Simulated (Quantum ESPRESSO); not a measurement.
## How volume moves the moments of TiBr2

How does volume change the magnetic state of TiBr2?

Calculated with Quantum ESPRESSO 7.5; PBE; plane waves with GBRV 1.5 PBE potentials, no spin-orbit coupling.

The database entry behind the starting cell has ideal inner coordinates that were not refined, so it need not match the best structure at ambient conditions.

## (1) Set-up

Symmetry: P-3m1, No. 164, trigonal system. Conventional cell: a = 3.629 Å, b = 3.629 Å, c = 6.492 Å, α = 90.00°, β = 90.00°, γ = 120.00°. Ti has 6 Br at 2.65 Å nearest. Br has 3 Ti at 2.65 Å nearest. Farther neighbours and most contacts between anions are not listed.

The cell comes from the Crystallography Open Database.

## (2) Volume 0.94, ferro +

All lengths scale alike; the factor is that of the volume. Atoms keep their fractional places. Seeded atoms are those given a starting moment.

pw.in reads:

```
&CONTROL
  calculation = 'scf'
  prefix = 'pwscf'
  outdir = './tmp'
  pseudo_dir = './pseudo'
  disk_io = 'nowf'
  tprnfor = .true.
  tstress = .true.
/
&SYSTEM
  ibrav = 0
  nat = 3
  ntyp = 2
  ecutwfc = 40
  ecutrho = 280
  nbnd = 21
  occupations = 'smearing'
  smearing = 'fd'
  degauss = 0.00734986
  nspin = 2
  starting_magnetization(1) = 0.0833
  starting_magnetization(2) = 0
/
&ELECTRONS
  conv_thr = 6d-09
  electron_maxstep = 150
  mixing_beta = 0.3
/
ATOMIC_SPECIES
Ti     47.8670 ti_pbe_v1.4.uspp.F.UPF
Br     79.9040 br_pbe_v1.4.uspp.F.UPF
CELL_PARAMETERS bohr
   6.7178213938    0.0000000000    0.0000000000
  -3.3589106969    5.8178039851    0.0000000000
   0.0000000000    0.0000000000   12.0176623006
ATOMIC_POSITIONS crystal
Ti      0.0000000000    0.0000000000    0.0000000000
Br      0.3333333333    0.6666666667    0.2500000000
Br      0.6666666667    0.3333333333    0.7500000000
K_POINTS automatic
8 8 4 0 0 0
```

Command:

```sh
OMP_NUM_THREADS=1 mpirun -n 2 pw.x -nk 2 -in pw.in > pw.out
```

Log:

```text
Program PWSCF v.7.5 starts

     Message from routine setup:
     using ibrav=0 with symmetry is DISCOURAGED, use correct ibrav instead

     K-points division:     npool     =       2
     Subspace diagonalization in iterative solution of the eigenvalue problem:

     bravais-lattice index     =            0
     lattice parameter (alat)  =       6.7178  a.u.
     unit-cell volume          =     469.6859 (a.u.)^3
     number of atoms/cell      =            3
     number of atomic types    =            2
     number of electrons       =        26.00
     number of Kohn-Sham states=           21
     kinetic-energy cutoff     =      40.0000  Ry
     charge density cutoff     =     280.0000  Ry
     scf convergence threshold =      6.0E-09
     mixing beta               =       0.3000
     number of iterations used =            8  plain     mixing
     Exchange-correlation=  SLA  PW   PBX  PBC
                           (   1   4   3   4   0   0   0)

     celldm(1)=   6.717821  celldm(2)=   0.000000  celldm(3)=   0.000000
     celldm(4)=   0.000000  celldm(5)=   0.000000  celldm(6)=   0.000000

     crystal axes: (cart. coord. in units of alat)
               a(1) = (   1.000000   0.000000   0.000000 )
               a(2) = (  -0.500000   0.866025   0.000000 )
               a(3) = (   0.000000   0.000000   1.788923 )

     reciprocal axes: (cart. coord. in units 2 pi/alat)
               b(1) = (  1.000000  0.577350 -0.000000 )
               b(2) = (  0.000000  1.154701  0.000000 )
               b(3) = (  0.000000 -0.000000  0.558996 )

     PseudoPot. # 1 for Ti read from file:
     ti_pbe_v1.4.uspp.F.UPF
     Pseudo is Ultrasoft + core correction, Zval = 12.0

     PseudoPot. # 2 for Br read from file:
     br_pbe_v1.4.uspp.F.UPF
     Pseudo is Ultrasoft + core correction, Zval =  7.0

     atomic species   valence    mass     pseudopotential
     Ti               12.00    47.86700     Ti( 1.00)
     Br                7.00    79.90400     Br( 1.00)

     Starting magnetic structure
     atomic species   magnetization
     Ti              0.083
     Br              0.000

     12 Sym. Ops., with inversion, found

   Cartesian axes

     site n.     atom                  positions (alat units)
         1        Ti     tau(   1) = (   0.0000000   0.0000000   0.0000000  )
         2        Br     tau(   2) = (  -0.0000000   0.5773503   0.4472306  )
         3        Br     tau(   3) = (   0.5000000   0.2886751   1.3416919  )

     number of k points=    35  Fermi-Dirac smearing, width (Ry)=  0.0073
                       cart. coord. in units 2pi/alat
        k(    1) = (   0.0000000   0.0000000   0.0000000), wk =   0.0039062
        k(    2) = (   0.0000000   0.0000000   0.1397489), wk =   0.0078125
        k(    3) = (   0.0000000   0.0000000  -0.2794978), wk =   0.0039062
        k(    4) = (   0.0000000   0.1443376   0.0000000), wk =   0.0234375
        k(    5) = (   0.0000000   0.1443376   0.1397489), wk =   0.0234375
        [... 30 further k-points ...]

     Dense  grid:    37055 G-vectors     FFT dimensions: (  36,  36,  72)

     Smooth grid:    16183 G-vectors     FFT dimensions: (  27,  27,  50)

     Check: negative core charge=   -0.000002
     Generating pointlists ...
     new r_m :   0.3013 (alat units)  2.0238 (a.u.) for type    1
     new r_m :   0.3013 (alat units)  2.0238 (a.u.) for type    2

     Initial potential from superposition of free atoms

     starting charge      24.9999, renormalised to      26.0000

     negative rho (up, down):  6.454E-04 5.455E-04
     Starting wfcs are   18 randomized atomic wfcs +    3 random wfcs

     Self-consistent Calculation

     iteration #  1     ecut=    40.00 Ry     beta= 0.30
     Davidson diagonalization with overlap
     ethr =  1.00E-02,  avg # of iterations =  5.3

     negative rho (up, down):  4.600E-04 5.198E-04

     total energy              =    -212.88995699 Ry
     estimated scf accuracy    <       0.91527428 Ry

     total magnetization       =     0.97 Bohr mag/cell
     absolute magnetization    =     1.02 Bohr mag/cell

     iteration #  2     ecut=    40.00 Ry     beta= 0.30
     Davidson diagonalization with overlap
     ethr =  3.52E-03,  avg # of iterations =  2.4

     negative rho (up, down):  4.539E-04 5.405E-04

     total energy              =    -213.13686530 Ry
     estimated scf accuracy    <       0.33156446 Ry

     total magnetization       =     0.63 Bohr mag/cell
     absolute magnetization    =     0.64 Bohr mag/cell

     [... further iterations left out ...]

     iteration # 15     ecut=    40.00 Ry     beta= 0.30
     Davidson diagonalization with overlap
     ethr =  3.86E-10,  avg # of iterations =  3.6

     negative rho (up, down):  2.094E-04 6.034E-04

     total energy              =    -213.17113440 Ry
     estimated scf accuracy    <       0.00000002 Ry

     total magnetization       =     1.06 Bohr mag/cell
     absolute magnetization    =     1.08 Bohr mag/cell

     iteration # 16     ecut=    40.00 Ry     beta= 0.30
     Davidson diagonalization with overlap
     ethr =  9.37E-11,  avg # of iterations =  3.5

     negative rho (up, down):  2.094E-04 6.034E-04

     Magnetic moment per site  (integrated on atomic sphere of radius R)
     atom   1 (R=0.301)  charge= 10.0198  magn=  0.7937
     atom   2 (R=0.301)  charge=  5.0373  magn=  0.0097
     atom   3 (R=0.301)  charge=  5.0373  magn=  0.0097

     End of self-consistent calculation

     [... lines left out ...]
     the Fermi energy is     8.8665 ev

!    total energy              =    -213.17113507 Ry
     estimated scf accuracy    <          3.4E-09 Ry
     smearing contrib. (-TS)   =      -0.00580956 Ry
     internal energy E=F+TS    =    -213.16532551 Ry

     The total energy is F=E-TS. E is the sum of the following terms:
     one-electron contribution =     -87.06028700 Ry
     hartree contribution      =      53.07840254 Ry
     xc contribution           =     -70.53418473 Ry
     ewald contribution        =    -108.64925632 Ry

     total magnetization       =     1.06 Bohr mag/cell
     absolute magnetization    =     1.09 Bohr mag/cell

     convergence has been achieved in  16 iterations

     negative rho (up, down):  2.094E-04 6.034E-04

     Forces acting on atoms (cartesian axes, Ry/au):

     atom    1 type  1   force =     0.00000000    0.00000000    0.00000000
     atom    2 type  2   force =     0.00000000    0.00000000    0.01611885
     atom    3 type  2   force =    -0.00000000   -0.00000000   -0.01611885

     Total force =     0.022795     Total SCF correction =     0.000026

     Computing stress (Cartesian axis) and pressure

     negative rho (up, down):  2.094E-04 6.034E-04
          total   stress  (Ry/bohr**3)                   (kbar)     P=       39.00
   0.00021476   0.00000000   0.00000000           31.59        0.00        0.00
   0.00000000   0.00021476   0.00000000            0.00       31.59        0.00
   0.00000000   0.00000000   0.00036581            0.00        0.00       53.81

=------------------------------------------------------------------------------=
   JOB DONE.
=------------------------------------------------------------------------------=
```

Elapsed: 32 s, on 2 MPI ranks of Intel Xeon 6975P-C (Granite Rapids), shared host; peak memory 0.31 GiB; 63 s of CPU time.

Spin moment in the atom's sphere by atom:

| atom | spin moment in the atom's sphere (μB) |
| --- | --- |
| Ti1 | 0.794 |
| Br2 | 0.010 |
| Br3 | 0.010 |

This step gave:

```yaml
smearing_term_ts: 0.07904 eV
pressure: 3.900 GPa
magnetization: 1.065 μB
absolute_magnetization: 1.09 μB
final_state: ferromagnetic
```

## (3) Volume 0.94, no spin polarisation

Edit pw.in of step 2 so:

```diff
@@ -15,3 +15,3 @@
   ecutrho = 280
-  nbnd = 21
+  nbnd = 20
   occupations = 'smearing'
@@ -19,5 +19,2 @@
   degauss = 0.00734986
-  nspin = 2
-  starting_magnetization(1) = 0.0833
-  starting_magnetization(2) = 0
 /
```

Log:

```text
     [... lines left out ...]
Program PWSCF v.7.5 starts
     [... lines left out ...]
     number of atoms/cell      =            3
     [... lines left out ...]
     number of electrons       =        26.00
     number of Kohn-Sham states=           20
     kinetic-energy cutoff     =      40.0000  Ry
     charge density cutoff     =     280.0000  Ry
     scf convergence threshold =      6.0E-09
     [... lines left out ...]
     12 Sym. Ops., with inversion, found
     [... lines left out ...]
     number of k points=    35  Fermi-Dirac smearing, width (Ry)=  0.0073
     [... lines left out ...]
     iteration # 10     ecut=    40.00 Ry     beta= 0.30
     [... lines left out ...]
     the Fermi energy is     8.8567 ev
!    total energy              =    -213.16994680 Ry
     estimated scf accuracy    <          5.5E-09 Ry
     smearing contrib. (-TS)   =      -0.00702899 Ry
     [... lines left out ...]
     convergence has been achieved in  10 iterations
     [... lines left out ...]
     Total force =     0.020432     Total SCF correction =     0.000053
     [... lines left out ...]
          total   stress  (Ry/bohr**3)                   (kbar)     P=       28.45
     [... lines left out ...]
```

The job ended after 12 s (2 MPI ranks; peak memory 0.27 GiB).

Read from the output:

* smearing term TS: 0.09563 eV
* pressure: 2.845 GPa
* final state: non-magnetic (no spin polarisation)

## (4) Volume 1.1, ferro +

Edit pw.in of step 3 so:

```diff
@@ -15,3 +15,3 @@
   ecutrho = 280
-  nbnd = 20
+  nbnd = 21
   occupations = 'smearing'
@@ -19,2 +19,5 @@
   degauss = 0.00734986
+  nspin = 2
+  starting_magnetization(1) = 0.0833
+  starting_magnetization(2) = 0
 /
@@ -29,5 +32,5 @@
 CELL_PARAMETERS bohr
-   6.7178213938    0.0000000000    0.0000000000
-  -3.3589106969    5.8178039851    0.0000000000
-   0.0000000000    0.0000000000   12.0176623006
+   7.0791872020    0.0000000000    0.0000000000
+  -3.5395936010    6.1307559550    0.0000000000
+   0.0000000000    0.0000000000   12.6641177501
 ATOMIC_POSITIONS crystal
```

Log:

```text
     [... lines left out ...]
Program PWSCF v.7.5 starts
     [... lines left out ...]
     number of atoms/cell      =            3
     [... lines left out ...]
     number of electrons       =        26.00
     number of Kohn-Sham states=           21
     kinetic-energy cutoff     =      40.0000  Ry
     charge density cutoff     =     280.0000  Ry
     scf convergence threshold =      6.0E-09
     [... lines left out ...]
     12 Sym. Ops., with inversion, found
     [... lines left out ...]
     number of k points=    35  Fermi-Dirac smearing, width (Ry)=  0.0073
     [... lines left out ...]
     iteration # 14     ecut=    40.00 Ry     beta= 0.30
     [... lines left out ...]
     Magnetic moment per site  (integrated on atomic sphere of radius R)
     atom   1 (R=0.301)  charge= 10.1297  magn=  1.5428
     atom   2 (R=0.301)  charge=  5.3499  magn=  0.0014
     atom   3 (R=0.301)  charge=  5.3499  magn=  0.0014
     [... lines left out ...]
     the Fermi energy is     6.9367 ev
!    total energy              =    -213.17719927 Ry
     estimated scf accuracy    <          2.3E-09 Ry
     smearing contrib. (-TS)   =      -0.00563734 Ry
     [... lines left out ...]
     total magnetization       =     1.99 Bohr mag/cell
     absolute magnetization    =     2.06 Bohr mag/cell
     convergence has been achieved in  14 iterations
     [... lines left out ...]
     Total force =     0.030505     Total SCF correction =     0.000070
     [... lines left out ...]
          total   stress  (Ry/bohr**3)                   (kbar)     P=      -18.52
     [... lines left out ...]
```

It took 29 s on 2 MPI ranks; peak memory 0.35 GiB.

This step gave:

```yaml
smearing_term_ts: 0.07670 eV
pressure: -1.852 GPa
magnetization: 1.986 μB
absolute_magnetization: 2.055 μB
final_state: ferromagnetic
largest_moment: 1.543 μB
```

## (5) A faulty input

As a test, an input with a fault in it is run.

Edit pw.in of step 4 so:

```diff
@@ -11,3 +11,3 @@
   ibrav = 0
-  nat = 3
+  nat = 4
   ntyp = 2
@@ -25,3 +25,3 @@
   conv_thr = 6d-09
-  electron_maxstep = 150
+  electron_maxstep = 75
   mixing_beta = 0.3
@@ -31,6 +31,6 @@
 Br     79.9040 br_pbe_v1.4.uspp.F.UPF
-CELL_PARAMETERS bohr
-   7.0791872020    0.0000000000    0.0000000000
-  -3.5395936010    6.1307559550    0.0000000000
-   0.0000000000    0.0000000000   12.6641177501
+CELL_PARAMETERS angstrom
+   3.6290000000    0.0000000000    0.0000000000
+  -1.8145000000    3.1428061903    0.0000000000
+   0.0000000000    0.0000000000    6.4920000000
 ATOMIC_POSITIONS crystal
```

Log:

```text
     [... lines left out ...]
Program PWSCF v.7.5 starts
     Error in routine read_cards (4):
     wrong number of columns in ATOMIC_POSITIONS
 %%%%%%%%%%%%%%%%%%%%%%%%%%%%%%%%%%%%%%%%%%%%%%%%%%%%%%%%%%%%%%%%%%%%%%%%%%%%%%
     stopping ...
```

Elapsed: 0.68 s, on 2 MPI ranks; peak memory 0.04 GiB.

The program refused the input before any cycle.

The program's message: “read_cards (4): wrong number of columns in ATOMIC_POSITIONS”

The fault put into the input: a wrong number of atoms.

## (6) All points

The runs not shown differ from these in the moved quantity alone.

States, by row:

| volume | ferro + | no spin polarisation |
| --- | --- | --- |
| 0.94 | ferromagnetic | non-magnetic |
| 0.97 | ferromagnetic | non-magnetic |
| 1 | ferromagnetic | non-magnetic |
| 1.03 | ferromagnetic | non-magnetic |
| 1.06 | ferromagnetic | non-magnetic |
| 1.1 | ferromagnetic | non-magnetic |

The largest site moment, ferro + by volume:

| volume (factor) | largest site moment, ferro + (μB) |
| --- | --- |
| 0.9400 | 0.794 |
| 0.9700 | 1.14 |
| 1.0000 | 1.32 |
| 1.0300 | 1.43 |
| 1.0600 | 1.50 |
| 1.1000 | 1.54 |

Table of energy less that of the parallel start, no spin polarisation by volume:

| volume (factor) | energy less that of the parallel start, no spin polarisation (meV a seeded atom) |
| --- | --- |
| 0.9400 | 16.2 |
| 0.9700 | 38.3 |
| 1.0000 | 72.0 |
| 1.0300 | 111 |
| 1.0600 | 152 |
| 1.1000 | 205 |

Table of energy over the lowest by volume; values in meV an atom:

| volume (factor) | ferro + | no spin polarisation |
| --- | --- | --- |
| 0.9400 | 34.4 | 39.8 |
| 0.9700 | 18.4 | 31.2 |
| 1.0000 | 6.95 | 30.9 |
| 1.0300 | 0.809 | 37.8 |
| 1.0600 | 0 | 50.6 |
| 1.1000 | 6.94 | 75.2 |

## (7) Outcome

| Quantity | Value |
| --- | --- |
| moment, parallel start | 0.794 to 1.54 μB |
| states met from these starts | ferromagnetic |

**Reading.** The moment of the parallel start goes from 0.794 μB at 0.94 to 1.54 μB at 1.1. The net moment of the cell goes from 1.06 to 1.99 μB. The radius of the spheres follows the nearest distance, so part of the change of the site moments is the spheres'. Only a parallel start was run beside the spinless one, so opposed or spiral orders, which may lie lower, are not probed. Energies are free energies at an electronic temperature of 1160 K, which lowers moments and differences where the moments are itinerant. No Hubbard term acts here. In such compounds local and semilocal functionals without one often delocalise the d electrons, and can shrink or lose moments and miss the size, sign and order of the couplings. The smearing term is large for its width, so states at the Fermi level are partly filled: at this level the cell is a metal or has a gap of a few widths at most.

[Logs and program files are shortened in this print: banners, set-up blocks, solver, clock and traceback lines can be left out without a mark of their own.]

[Logs are printed without paths, hosts, clocks, repeated set-up lines and the standing remarks that a program may print on its own settings, such as how far it seeks lower states.]

[Hosts, paths, dates, database ids (printed as entryN), source tags and the programs' standing remarks are cut or masked in the printed files.]

[Where a cell is said to come from a database of computed structures, the database is the Materials Project.]
